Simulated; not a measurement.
## Effective band structure of SrAl2Si2 with a Al vacancy

Wanted: the spectral function A(k,E) of SrAl2Si2 with a Al vacancy along the parent's path.

Main program and level: unnamed code; DFT, LDA, plane-wave PAW, default files, scalar-relativistic.

Report form: the programs' logs are mostly left out.

## (1) The host crystal

Symmetry: P-3m1, No. 164, trigonal system. The conventional cell has a = 4.190 Å, b = 4.190 Å, c = 7.439 Å, α = 90.00°, β = 90.00°, γ = 120.00°. Nearest to Sr lie 6 Si at 3.18 Å. Si has 4 Al at 2.53 to 2.57 Å and 3 Sr at 3.18 Å nearest. Nearest to Al lie 4 Si at 2.53 to 2.57 Å. Farther neighbours are not listed.

## (2) The host crystal

The perfect host is the reference for the supercell.

File input.yaml:

```yaml
crystal:
  lattice:
    - [4.1903851104, 0.0, 0.0]
    - [-2.0951925552, 3.6289799572, 0.0]
    - [0.0, 0.0, 7.43921561]
  atoms:
    - { symbol: Sr, position: [0.0, 0.0, 0.0] }
    - { symbol: Si, position: [0.3333333333, 0.6666666667, 0.27806265] }
    - { symbol: Si, position: [0.6666666667, 0.3333333333, 0.72193735] }
    - { symbol: Al, position: [0.3333333333, 0.6666666667, 0.62409557] }
    - { symbol: Al, position: [0.6666666667, 0.3333333333, 0.37590443] }
kpoints:
  mp_grid: { grid: [12, 12, 6] }
  band_path:
    path:
      - [0.0, 0.0, 0.0]
      - [0.5, 0.0, 0.0]
      - [0.333333, 0.333333, 0.0]
      - [0.0, 0.0, 0.0]
      - [0.0, 0.0, 0.5]
      - [0.5, 0.0, 0.5]
      - [0.333333, 0.333333, 0.5]
    npoints: 11
scf:
  occupations: { method: fermi_dirac, width: 0.05 }
  n_extra_bands: 12
hamiltonian:
  xc: lda
  pseudopotentials: { kind: paw }
output:
  forces: true
  stress: true
  dos:
    projected: true
    de: 0.05
    e_range: [-30, 12]
    nscf_kmesh: { grid: [18, 18, 8] }
  fatbands: true
```

The run is started by

```console
> dft run input.yaml --threads 4 --pin off --max-ram 12288MiB --backend cpu --events-out ev --progress --plain --runs-dir out
```

The job ended after 7.7 s (4 threads of Intel Xeon Platinum 8488C (Sapphire Rapids), shared host; peak memory 0.66 GiB; 30 s of CPU time).

This step gave:

```yaml
free_energy: -5688.9564 eV
energy_at_zero_smearing: -5688.9538 eV
smearing_term_ts: 0.005129 eV
fermi_energy: 6.646 eV
symmetry_operations: 12
pressure: -2.661 GPa
zero_of_energy: Fermi level
share_of_occupied_states_in_no_projected_shell: 0.0161 of the occupied states in the window
dos_at_the_fermi_level: 0.6877 states/eV/cell
```

Electronic bands along the path, in eV, zero at the Fermi level; # counts the bands kept:

```
          point     #5     #6     #7     #8     #9   #10   #11   #12
              Γ  -1.27  -0.21   0.30   0.30   0.83  1.06  2.30  2.30
0.45 of the way  -2.11  -1.81  -0.52  -0.51   0.60  2.00  2.27  2.83
              M  -2.43  -2.32  -2.04  -1.13  -0.24  1.89  2.42  3.45
0.45 of the way  -3.37  -2.34  -1.90  -1.61   1.15  1.97  2.92  3.28
              K  -4.25  -2.11  -1.95  -1.95   1.74  2.74  2.74  3.43
0.45 of the way  -3.12  -2.56  -1.39  -0.72   1.69  1.94  2.79  2.88
              Γ  -1.27  -0.21   0.30   0.30   0.83  1.06  2.30  2.30
0.45 of the way  -1.20  -0.97   0.05   0.05   0.28  1.98  2.18  2.18
              A  -1.06  -1.06  -0.26  -0.26   0.25  1.97  1.97  2.15
0.55 of the way  -2.40  -2.04  -1.30  -0.53   0.65  1.52  1.88  2.95
              L  -2.49  -2.47  -0.85  -0.77   0.41  0.43  1.67  2.04
0.45 of the way  -3.26  -2.37  -1.76  -1.09   0.91  1.55  1.73  3.11
              H  -3.96  -2.77  -1.75  -1.75   1.43  1.43  3.17  4.29
```

Of the projections kept (Sr s, Si s, Si p, Al s, Al p, not projected), the largest for each band there; the rest of the weight can lie on other orbitals:

```
point         #5         #6         #7         #8         #9                 #10                 #11                 #12
    Γ  Si p 0.62  Si p 0.59  Si p 0.90  Si p 0.90  Al s 0.42  not projected 0.53           Al p 0.45           Al p 0.45
    M  Si p 0.56  Al p 0.50  Si p 0.58  Si p 0.73  Al s 0.29           Si p 0.31           Al p 0.45  not projected 0.74
    K  Al p 0.54  Si p 0.66  Si p 0.60  Si p 0.60  Sr s 0.41  not projected 0.40  not projected 0.40  not projected 0.72
    Γ  Si p 0.62  Si p 0.59  Si p 0.90  Si p 0.90  Al s 0.42  not projected 0.53           Al p 0.45           Al p 0.45
    A  Si p 0.57  Si p 0.57  Si p 0.85  Si p 0.85  Al s 0.70           Al p 0.64           Al p 0.64           Al p 0.34
    L  Si p 0.59  Si p 0.53  Si p 0.84  Si p 0.74  Al p 0.44           Al p 0.39           Al p 0.33           Sr s 0.30
```

The spectra weight each projected shell by its atomic cross section (Dirac–Hartree–Slater) and angular factor, for unpolarised light with the analyser at 54.7° from the beam. Broadening, on top of any smearing of the DOS itself: a Gaussian of 0.3 eV and a Lorentzian of 0.2 eV plus 0.05 times the binding energy (full widths), Fermi edge at 20 K. Curves are cut 10 eV under the photon energy, above any shell that the free atom's threshold puts out of reach, or at the lower edge of the window: 11.2 eV at 21.2 eV, 18.9 eV at 40.8 eV, 18.9 eV at 1486.7 eV, 18.9 eV at 2150 eV and 18.9 eV at 5950 eV. Dipole terms alone, which is rough above 3 keV; no background, satellites or final-state effects.

How the area divides among the shells (%):

```
 shell  21.2 eV  40.8 eV  1486.7 eV  2150 eV  5950 eV
 Sr 4p      0.0     61.8       77.6     79.8     81.8
 Si 3s     12.0      8.7       10.7     10.5     10.9
 Si 3p     36.4     16.8        4.7      3.3      1.3
 Al 3s      9.4      4.4        4.5      4.4      4.3
 Al 3p      9.6      6.8        1.2      0.8      0.3
Sr 4d*     31.8      1.3        0.6      0.5      0.2
```

The DOS rests on a finite mesh, so a small value at the Fermi level is uncertain. At the Fermi level the DOS is 0.69 states/eV a cell.

## (3) Relaxing the atoms

System of this step: Sr4Al7Si8. The cell holds 19 atoms: 4 Sr, 8 Si and 7 Al. Cell: a = 8.381 Å, b = 8.381 Å, c = 8.538 Å, α = 104.2°, β = 119.4°, γ = 60.0°. It derives from SrAl2Si2. How the cell was made: vacancy; removed: Al. Nearest the centre at fractional (0.979, 0.667, 0.624): Si5 at 2.53 Å, Si7 at 2.53 Å, Si8 at 2.53 Å, Si12 at 2.57 Å, Al13 at 3.04 Å, Al15 at 3.04 Å, Al16 at 3.04 Å, Sr2 at 3.70 Å.

Atoms near a foreign or missing neighbour move off the ideal sites, so they are relaxed first.

File input.yaml:

```yaml
crystal:
  lattice:
    - [4.1903851104, -7.2579599144, 0.0]
    - [-4.1903851104, -7.2579599144, 0.0]
    - [-2.0951925552, 3.6289799572, -7.43921561]
  atoms:
    - { symbol: Sr, position: [0.5, 0.5, 0.0] }
    - { symbol: Sr, position: [0.0, 0.5, 0.0] }
    - { symbol: Sr, position: [0.5, 0.0, 0.0] }
    - { symbol: Sr, position: [0.0, 0.0, 0.0] }
    - { symbol: Si, position: [0.1943020083, 0.3333333334, 0.72193735] }
    - { symbol: Si, position: [0.6943020083, 0.3333333334, 0.72193735] }
    - { symbol: Si, position: [0.1943020083, 0.8333333334, 0.72193735] }
    - { symbol: Si, position: [0.6943020083, 0.8333333334, 0.72193735] }
    - { symbol: Si, position: [0.3056979917, 0.1666666667, 0.27806265] }
    - { symbol: Si, position: [0.8056979917, 0.1666666667, 0.27806265] }
    - { symbol: Si, position: [0.3056979917, 0.6666666666, 0.27806265] }
    - { symbol: Si, position: [0.8056979917, 0.6666666666, 0.27806265] }
    - { symbol: Al, position: [0.0212855483, 0.3333333334, 0.37590443] }
    - { symbol: Al, position: [0.5212855483, 0.3333333334, 0.37590443] }
    - { symbol: Al, position: [0.0212855483, 0.8333333334, 0.37590443] }
    - { symbol: Al, position: [0.5212855483, 0.8333333334, 0.37590443] }
    - { symbol: Al, position: [0.4787144517, 0.1666666667, 0.62409557] }
    - { symbol: Al, position: [0.9787144517, 0.1666666667, 0.62409557] }
    - { symbol: Al, position: [0.4787144517, 0.6666666666, 0.62409557] }
kpoints:
  mp_grid: { grid: [6, 6, 6] }
scf:
  occupations: { method: fermi_dirac, width: 0.05 }
  n_extra_bands: 21
hamiltonian:
  xc: lda
  pseudopotentials: { kind: paw }
output:
  forces: true
relax:
  f_tol: 0.04
  max_steps: 40
```

Elapsed: 61 s, on 4 threads; peak memory 1.9 GiB.

This run has no spin polarisation although its electron count is odd.

The steps of the relaxation:

```
step  energy less that of the first step (eV)  largest force component (eV/Å)
   1                                   0.0000                          0.1880
   2                                  -0.0259                          0.0658
   3                                  -0.0286                          0.0214
```

The run keeps the 2 symmetry operations that it works with, so distortions that break them were not tested.

The atoms that moved most (Å):

```
atom      dx      dy      dz  length
Si12   0.001   0.000  -0.034   0.034
Al14   0.000   0.000   0.030   0.030
Al16   0.016  -0.008  -0.023   0.030
Al15   0.001   0.018  -0.023   0.030
 Si5  -0.019  -0.011   0.019   0.029
Al13  -0.015  -0.009  -0.022   0.028
 Si8   0.013  -0.011   0.020   0.026
 Si7  -0.003   0.017   0.020   0.026
```

Final coordinates:

```cif
data_structure
_symmetry_space_group_name_H-M 'P 1'
_symmetry_Int_Tables_number 1
_cell_length_a 8.3808
_cell_length_b 8.3808
_cell_length_c 8.5382
_cell_angle_alpha 104.205
_cell_angle_beta 119.392
_cell_angle_gamma 60.000
_cell_volume 452.51
loop_
_atom_site_label
_atom_site_type_symbol
_atom_site_fract_x
_atom_site_fract_y
_atom_site_fract_z
_atom_site_occupancy
Sr1 Sr 0.50061 0.50058 0.00080 1
Sr2 Sr 0.99961 0.50058 0.00080 1
Sr3 Sr 0.50212 0.99840 0.00264 1
Sr4 Sr 0.00161 0.99967 0.00289 1
Si5 Si 0.19154 0.33637 0.71945 1
Si6 Si 0.69481 0.33323 0.72285 1
Si7 Si 0.19146 0.83248 0.71928 1
Si8 Si 0.69534 0.83248 0.71928 1
Si9 Si 0.30386 0.16613 0.27545 1
Si10 Si 0.80545 0.16613 0.27545 1
Si11 Si 0.30459 0.66735 0.27653 1
Si12 Si 0.80805 0.66653 0.28263 1
Al13 Al 0.02157 0.33572 0.37885 1
Al14 Al 0.51931 0.33328 0.37190 1
Al15 Al 0.02176 0.83191 0.37905 1
Al16 Al 0.52537 0.83191 0.37905 1
Al17 Al 0.47779 0.16665 0.62285 1
Al18 Al 0.97841 0.16665 0.62285 1
Al19 Al 0.47802 0.66727 0.62331 1
```

This step gave:

- free energy: -22240.4706 eV
- energy at zero smearing: -22240.4486 eV
- smearing term TS: 0.04384 eV
- Fermi energy: 6.028 eV
- symmetry operations: 2

The relaxation ends 1.5 meV an atom lower, with a largest force component of 0.021 eV/Å.

## (4) Effective bands

The supercell folds the bands of 4 small cells together. Projecting each state on the small cell's wave vectors undoes that and gives the initial-state part of what angle-resolved photoemission maps, without matrix elements.

File input.yaml:

```yaml
crystal:
  lattice:
    - [4.1903851104, -7.2579599144, 0.0]
    - [-4.1903851104, -7.2579599144, 0.0]
    - [-2.0951925552, 3.6289799572, -7.43921561]
  atoms:
    - { symbol: Sr, position: [0.500614378, 0.5005750146, 0.0008032188] }
    - { symbol: Sr, position: [-0.0003861739, 0.5005750146, 0.0008032188] }
    - { symbol: Sr, position: [0.5021195712, -0.0016001155, 0.0026390268] }
    - { symbol: Sr, position: [0.0016115268, -0.000333697, 0.0028893566] }
    - { symbol: Si, position: [0.1915390016, 0.3363710182, 0.7194490214] }
    - { symbol: Si, position: [0.6948087199, 0.3332300629, 0.7228475027] }
    - { symbol: Si, position: [0.1914577588, 0.8324844113, 0.7192831956] }
    - { symbol: Si, position: [0.6953410255, 0.8324844113, 0.7192831956] }
    - { symbol: Si, position: [0.3038644005, 0.166130756, 0.2754486969] }
    - { symbol: Si, position: [0.8054535404, 0.166130756, 0.2754486969] }
    - { symbol: Si, position: [0.3045904735, 0.6673481334, 0.2765290803] }
    - { symbol: Si, position: [0.8080507481, 0.6665315441, 0.2826330404] }
    - { symbol: Al, position: [0.021565018, 0.3357201023, 0.3788501384] }
    - { symbol: Al, position: [0.5193070165, 0.3332843163, 0.3718983493] }
    - { symbol: Al, position: [0.0217609705, 0.8319137332, 0.3790487823] }
    - { symbol: Al, position: [0.5253740785, 0.8319137332, 0.3790487823] }
    - { symbol: Al, position: [0.4777880133, 0.1666509129, 0.6228464318] }
    - { symbol: Al, position: [0.9784075056, 0.1666509129, 0.6228464318] }
    - { symbol: Al, position: [0.4780179752, 0.6672723133, 0.6233082636] }
kpoints:
  mp_grid: { grid: [6, 6, 6] }
scf:
  occupations: { method: fermi_dirac, width: 0.05 }
  n_extra_bands: 23
hamiltonian:
  xc: lda
  pseudopotentials: { kind: paw }
output:
  forces: true
  stress: true
  dos:
    projected:
      site_lists:
        Sr: [0, 1, 2, 3]
        Si: [4, 5, 6, 7, 8, 9, 10, 11]
        Al: [12, 13, 14, 15, 16, 17, 18]
    de: 0.05
    e_range: [-30, 12]
    method: { smearing: { sigma: 0.1, scheme: gaussian } }
  eigenstates:
    kpoints:
      - [0.0, 0.0, 0.0]
      - [0.0, -0.1, 0.0]
      - [0.0, -0.2, 0.0]
      - [0.0, -0.3, 0.0]
      - [0.0, -0.4, 0.0]
      - [0.0, -0.5, 0.0]
      # [... 36 more points ...]
      - [0.444445, -0.27777667, -0.2222225]
      - [0.333334, -0.333332, -0.166667]
    e_range: [-9.0, 4.0]
    unfold: { supercell_matrix: [[0, -2, 0], [-2, -2, 0], [0, 1, -1]] }
  write_density: true
  write_potential: true
  elf: true
  volumetric_format: npy
```

It took 76 s on 4 threads; peak memory 2.2 GiB; 5 min of CPU time.

This step gave:

- pressure: -2.949 GPa
- share of occupied states in no projected shell: 0.0166 of the occupied states in the window
- DOS at the Fermi level: 5.209 states/eV/cell

A(k,E), total over k along the path and E. Zero: Fermi level.

Values in eV⁻¹, 12 rows by 16 columns, each cell a mean:
```
3.93 2.64 1.76 1.34 1.53 2.37 2.51 2.48 3.58 3.11 1.44 2.72 1.61 1.19 1.37 0.96
1.62 1.42 0.98 1.03 1.32 1.16 1.51 1.79 1.66 2.09 1.90 1.19 1.39 1.35 1.48 1.15
2.50 0.95 0.42 0.29 0.46 0.10 0.10 0.40 1.94 1.88 0.82 0.77 1.31 1.65 1.30 0.65
1.89 1.74 1.19 1.01 0.27 0.16 0.27 1.10 1.88 2.03 2.32 1.24 1.03 1.28 0.65 0.22
1.36 1.33 1.46 1.16 1.12 0.90 1.23 1.34 1.41 1.61 1.47 1.79 1.26 1.09 1.23 1.07
0.40 0.98 1.19 2.15 1.77 1.89 1.44 1.16 0.55 0.34 1.06 1.24 1.61 1.58 1.43 1.48
0.16 0.58 0.96 0.52 0.90 0.45 0.97 0.83 0.26 0.24 0.89 1.21 0.66 0.37 0.76 1.05
0.76 1.00 0.94 0.66 0.72 1.15 1.03 1.12 0.81 0.73 0.09 0.16 0.88 0.57 0.46 0.73
0.13 0.08 0.49 0.80 0.92 1.09 0.71 0.11 0.11 0.08 0.03 0.04 0.32 1.04 1.21 1.14
0.03 0.03 0.06 0.10 0.09 0.08 0.08 0.04 0.03 0.02 0.02 0.02 0.05 0.10 0.10 0.08
0.52 0.76 0.90 1.01 1.17 1.58 1.03 0.85 0.57 0.25 0.07 0.16 0.76 0.94 1.01 1.54
0.43 0.19 0.43 0.82 0.67 0.25 0.69 0.27 0.38 0.68 0.85 0.80 0.52 0.84 0.79 0.31
```
Columns: k along the path (Å⁻¹) from 0 to 4.15 (not evenly spaced); rows upwards: E (eV) from -8.7 to 3.7.

Peaks of A(k,E) at the labelled points: for each region the eleven nearest the zero at most, each over 6 % of that point's highest, and the highest may be left out; weight and spread sum the levels within three half widths or 0.3 eV, so near peaks share levels. Peaks of the spectral function, the first 40 of 66 rows:

```
point  weight on  E (eV)  A (1/eV)  weight near the peak  rms spread of levels (eV)
    Γ      total   -1.82      0.69                   0.2                      0.056
    Γ      total    -0.8      3.72                 1.382                      0.092
    Γ      total   -0.26     2.401                 0.732                      0.058
    Γ      total    0.12     1.959                  0.65                      0.137
    Γ      total    0.44     2.329                 0.803                      0.135
    Γ      total    0.86     6.301                 2.421                      0.105
    Γ      total    1.44     4.048                 1.348                      0.058
    Γ      total    2.62     7.716                  2.71                      0.104
    Γ      total    3.12     4.433                 2.117                      0.182
    Γ      total    3.34     4.744                 3.371                      0.189
    Γ      total    3.46     4.688                 2.498                      0.116
    M      total   -1.96     3.178                 2.205                      0.184
    M      total    -1.8     3.977                 2.093                      0.177
    M      total   -1.52     2.957                 1.329                      0.137
    M      total   -0.94     2.351                 0.807                      0.111
    M      total    -0.7     1.424                 0.812                      0.113
    M      total   -0.26     1.206                 0.319                      0.052
    M      total    0.12     2.247                 0.612                      0.101
    M      total    0.44     1.481                 0.341                      0.067
    M      total    1.02     0.331                 0.111                      0.117
    M      total    1.54      0.35                 0.083                      0.057
    M      total    2.14     2.718                 0.851                      0.061
    K      total   -4.08     1.734                 0.397                      0.016
    K      total    -3.6       2.3                 0.657                      0.077
    K      total   -2.52     0.605                  0.13                      0.032
    K      total   -2.04     1.887                 0.995                      0.127
    K      total    -1.8     2.966                  2.44                      0.201
    K      total   -1.52     5.966                 2.442                      0.171
    K      total   -1.26     2.227                 1.886                      0.122
    K      total    -0.2     0.396                 0.121                      0.125
    K      total    2.12     3.247                 1.039                      0.087
    K      total    3.02     4.674                 1.388                      0.049
    K      total    3.34     1.805                   0.9                        0.2
    A      total    -1.9     4.061                 1.151                      0.062
    A      total   -1.26     0.555                 0.079                          0
    A      total   -0.82      2.01                 0.897                       0.11
    A      total   -0.62     2.537                 1.135                       0.18
    A      total    -0.3     5.215                  1.41                      0.031
    A      total     0.2     2.711                 1.756                      0.112
    A      total    0.34     4.041                 1.756                      0.112
```

The DOS has structure finer than the step of the table below, so its rows give means over 1 eV, whole bins alone (the curve runs from -19.0 to 3.52 eV). Peaks (eV: height): total -17.1: 96.0, -7.2: 16.7, -1.0: 15.9; Si 3p -1.9: 8.08, -1.0: 11.2; Al 3p -7.2: 5.28, -2.3: 4.54, -2.0: 4.33, 3.0: 4.17; Si 3s -7.7: 4.43, -7.1: 10.5, -3.9: 1.29; Al 3s -9.5: 1.33, -5.0: 2.72, -4.7: 2.00, 1.9: 1.75.

* holds the states left over by the projection beside any projected weight of its own. Table of DOS by E, zero at the Fermi level; means over each step; 7 of 9 lines; values in states/eV/cell:

```
E (eV)   total    Si 3p    Al 3p   Si 3s    Al 3s   Sr 4d*   Sr 5s
   -18  4.6e-4        0        0       0        0        0       0
   -17    24.0    0.306    0.136  0.0617   0.0138        0  0.0328
   -16       0        0        0       0        0        0       0
   -15       0        0        0       0        0        0       0
   -14       0        0        0       0        0        0       0
   -13       0        0        0       0        0        0       0
   -12       0        0        0       0        0        0       0
   -11       0        0        0       0        0        0       0
   -10    1.01   0.0810   0.0905   0.388    0.355  0.00327  0.0897
    -9    3.16    0.293    0.599    1.23    0.879   0.0122   0.125
    -8    5.66    0.325     1.46    2.71    0.880   0.0228   0.210
    -7    6.17   0.0894     1.91    3.78    0.163   0.0356   0.131
    -6  0.0123  0.00560  0.00155  4.8e-4  0.00431   1.1e-4  2.3e-4
    -5    4.94     2.19    0.579   0.348     1.66   0.0461  0.0755
    -4    6.68     2.98    0.984    1.12     1.16   0.0813   0.310
    -3    6.32     3.04     1.88   0.572    0.493   0.0924   0.201
    -2    11.6     6.56     3.67   0.423    0.276    0.277   0.281
    -1    12.0     8.38     2.14   0.293    0.185    0.593   0.348
     0    6.37     4.73    0.664   0.125    0.172    0.553  0.0970
     1    4.90     1.00     1.28   0.290    0.786     1.36   0.174
     2    11.2     1.92     2.79   0.705     1.52     3.66   0.553
     3    15.0     2.55     3.63   0.817     1.34     6.05   0.580
```

(Part 1 of 3 ends here.)

[Logs are printed without paths, hosts, clocks, repeated set-up lines and the standing remarks that a program may print on its own settings, such as how far it seeks lower states.]

[Hosts, paths, dates, database ids (printed as entryN), source tags and the programs' standing remarks are cut or masked in the printed files.]

[Maps of the electrostatic potential energy from the program leave out the sawtooth potential of an applied field or a dipole correction, so their vacuum need not be flat; work functions include it.]
